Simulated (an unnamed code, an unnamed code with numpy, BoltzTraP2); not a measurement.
# Strain and the band edges of AlN, part 2 of 2

Wanted: volume and shear deformation potentials of AlN, with elastic constants from the same runs. The cell was relaxed beforehand at this level; its volume lies 4.2 % under that of the starting entry.

unnamed code; DFT LDA, scalar-relativistic, plane waves, PAW.

So far. Step 6 (Strained cell: along z, +0.5 %): At this level the gap is 4.62 eV on the k-mesh of the self-consistent run, which can miss the band edges. Step 7 (Strained cell: along z, -0.5 %): The run ends at a pressure of 1.42 GPa.

**8. Strained cell: shear along [111], +0.5 % (continued)**

From the run's Fermi level; bands 1 to 4 are filled. Levels at the listed points:

```csv
k1,k2,k3,band 2 (eV),band 3 (eV),band 4 (eV),band 5 (eV),band 6 (eV),band 7 (eV)
0,0.5,0.5,-9.921,-5.339,-5.125,2.29,2.844,11.82
0.5,0,0.5,-9.921,-5.339,-5.125,2.29,2.844,11.82
0.5,0.5,0,-9.921,-5.339,-5.125,2.29,2.844,11.82
0,0,0,-2.508,-2.29,-2.29,3.729,9.394,9.835
```

The run ends at a pressure of 0.05 GPa.

**9. Strained cell: shear along [111], -0.5 %**

The same strain reversed: the difference of the two runs gives the linear term.

The cell differs from the one that the last finished run ended in (a 2.850 → 2.822 Å, b 2.850 → 2.822 Å, c 2.850 → 2.822 Å, α 59.3 → 60.7°, β 59.3 → 60.7°, γ 59.3 → 60.7°).

File input.yaml:

```yaml
crystal:
  lattice:
    - [-0.0200546237, 1.9954350607, 1.9954350607]
    - [1.9954350607, -0.0200546237, 1.9954350607]
    - [1.9954350607, 1.9954350607, -0.0200546237]
  atoms:
    - { symbol: Al, position: [0.5, 0.5, 0.5] }
    - { symbol: "N", position: [0.0, 0.0, 0.0] }
kpoints:
  mp_grid: { grid: [8, 8, 8] }
hamiltonian:
  xc: lda
scf:
  occupations: { method: gaussian, width: 0.01 }
  n_extra_bands: 8
output:
  forces: true
  stress: true
  eigenvalues: true
  eigenstates:
    kpoints: [[0.0, 0.5, 0.5], [0.5, 0.0, 0.5], [0.5, 0.5, 0.0], [0.0, 0.0, 0.0]]
  write_potential: true
  volumetric_format: npy
```

Started as:

```
$ dft run input.yaml --threads 2 --pin off --max-ram 5120MiB --backend cpu --events-out ev --progress --plain --runs-dir out
```

Numbers of over 12 decimals in the logs are rounded to 6 here.

Output:

```text
[...]
Crystal: 2 atoms, lattice volume = 16.130 Å³
Basis set: ecut = 420 eV, 331 PW (Γ)
Bands: 12, of which v1, the nominal top of the filled ones, is band 4 counted from 1 (3 counted from 0)
Symmetry: 12 space group operations
[...]
k-points: 65 of 512
[...]
--- Band table (eV; the first three rows and the last of 65) ---
  k-point 0: bands = [-6.3342, 11.2154, 11.2154, 11.4259, 17.3784, 23.1758, 23.1758, 23.6555, ... 4 higher]
  k-point 1: bands = [-6.0067, 9.7441, 11.0275, 11.2078, 18.1978, 22.1630, 23.6429, 24.0224, ... 4 higher]
  k-point 2: bands = [-5.0712, 6.8590, 10.6194, 10.7787, 18.4255, 22.4563, 23.5748, 23.7650, ... 4 higher]
  k-point 64: bands = [-2.8189, 2.9015, 10.0478, 10.0478, 17.3748, 22.0813, 22.0813, 24.9140, ... 4 higher]
[key lines of the parts left out:]
SCF converged after 6 iterations
Free energy (F): -889.657477 eV
Fermi energy:    13.681816 eV
P = ⅓ Tr σ = 0.0441 GPa (0.441 kbar)
```

Run time: 0.6 s. Hardware: 2 threads of Arm Neoverse V2, shared host; peak memory 0.25 GiB; 1 s of CPU time.

From the run's Fermi level; bands 1 to 4 are filled. Levels at the listed points:

```csv
k1,k2,k3,band 2 (eV),band 3 (eV),band 4 (eV),band 5 (eV),band 6 (eV),band 7 (eV)
0,0.5,0.5,-9.955,-5.373,-5.158,2.256,2.811,11.79
0.5,0,0.5,-9.955,-5.373,-5.158,2.256,2.811,11.79
0.5,0.5,0,-9.955,-5.373,-5.158,2.256,2.811,11.79
0,0,0,-2.466,-2.466,-2.256,3.697,9.494,9.494
```

The run ends at a pressure of 0.04 GPa.

**10. Deformation potentials**

Levels of different cells share no zero. Differences between bands need none; single edges are taken against the potential at the nuclei.

This step: DFT LDA, scalar-relativistic, plane waves, PAW (unnamed code with numpy post-processing).

Numbers from this step:

* bulk modulus: 277.7 GPa
* conduction volume potential: -8.094 eV, from the electrostatic potential at the nuclei
* valence volume potential: 1.738 eV, from the electrostatic potential at the nuclei
* C11: 482.2 GPa
* C12: 175.4 GPa
* C44: 326.5 GPa
* shear deformation potential b: 2.408 eV (Bir-Pikus, valence band at Γ)
* shear deformation potential d: -8.24 eV (Bir-Pikus, valence band at Γ)
* Ξu of the X valleys: 9.931 eV, Herring-Vogt Xi_u of that conduction valley
* effective acoustic potentials: 10.3, 9.95 eV, electrons and holes, as the scattering model takes them: the volume part, with a shear part where a uniaxial potential or b and d were obtained; below cubic symmetry the r.m.s. over the strain directions that were run, each counted once
* volume deformation potential of the gap: -9.832 eV, dE_gap/dlnV
* pressure coefficient of the gap: 35.4 meV/GPa

Central differences at +-0.005; hydro per unit volume strain; trig: xy = yz = xz; mean over a degenerate set; potential at the nuclei: smooth potential under a Gaussian of 0.2 Å, mean over atoms; neither reference gives absolute potentials. Deformation, by row:

| strain | band | point | kx (Å⁻¹) | ky (Å⁻¹) | kz (Å⁻¹) | dE/d(strain), from the electrostatic potential at the nuclei (eV) | the same from the deepest semicore band (eV) | lowest branch less the mean (eV) | highest branch less the mean (eV) |
| --- | --- | --- | --- | --- | --- | --- | --- | --- | --- |
| hydro | conduction | X | -1.567 | 0 | 0 | -8.094 | - | - | - |
| hydro | valence | Γ | 0 | 0 | 0 | 1.738 | - | 0 | 0 |
| zz | conduction | X | -1.567 | 0 | 0 | -11.4 | - | - | - |
| zz | conduction | X | 0 | 0 | -1.567 | -1.474 | - | - | - |
| zz | valence | Γ | 0 | 0 | 0 | 1.738 | - | -2.408 | 4.816 |
| trig | conduction | X | -1.567 | 0 | 0 | 0.052 | - | - | - |
| trig | valence | Γ | 0 | 0 | 0 | 0.002 | - | -28.54 | 14.27 |

One per cent more volume, by uniform scaling, moves the gap of 4.71 eV by -98 meV.

**11. Summary of results**

* bulk modulus: 277.7 GPa
* conduction volume potential: -8.094 eV, from the electrostatic potential at the nuclei
* valence volume potential: 1.738 eV, from the electrostatic potential at the nuclei
* C11: 482.2 GPa
* C12: 175.4 GPa
* C44: 326.5 GPa
* shear deformation potential b: 2.408 eV (Bir-Pikus, valence band at Γ)
* shear deformation potential d: -8.24 eV (Bir-Pikus, valence band at Γ)
* Ξu of the X valleys: 9.931 eV, Herring-Vogt Xi_u of that conduction valley
* effective acoustic potentials: 10.3, 9.95 eV, electrons and holes, as the scattering model takes them: the volume part, with a shear part where a uniaxial potential or b and d were obtained; below cubic symmetry the r.m.s. over the strain directions that were run, each counted once
* volume deformation potential of the gap: -9.832 eV, dE_gap/dlnV
* pressure coefficient of the gap: 35.4 meV/GPa

The gap changes by -9.83 eV per unit of uniform volume strain, and by 35 meV per GPa of hydrostatic pressure. Uniform shrinking of the cell opens the gap. A stretch along a cube axis splits the equivalent conduction valleys, which repopulates them and changes the conductivity mass. Differences between bands need no reference. Shifts of a single edge depend on the reference, and the one used here is not absolute. Without spin–orbit coupling the valence top is threefold; the coupling would split off one band and change the heavy-hole masses.

[Launcher and loader lines and one remark on files are left out of these logs.]

[Logs are printed without paths, hosts, clocks, repeated set-up lines and the standing remarks that a program may print on its own settings, such as how far it seeks lower states.]

[Hosts, paths, dates, database ids (printed as entryN), source tags and the programs' standing remarks are cut or masked in the printed files.]
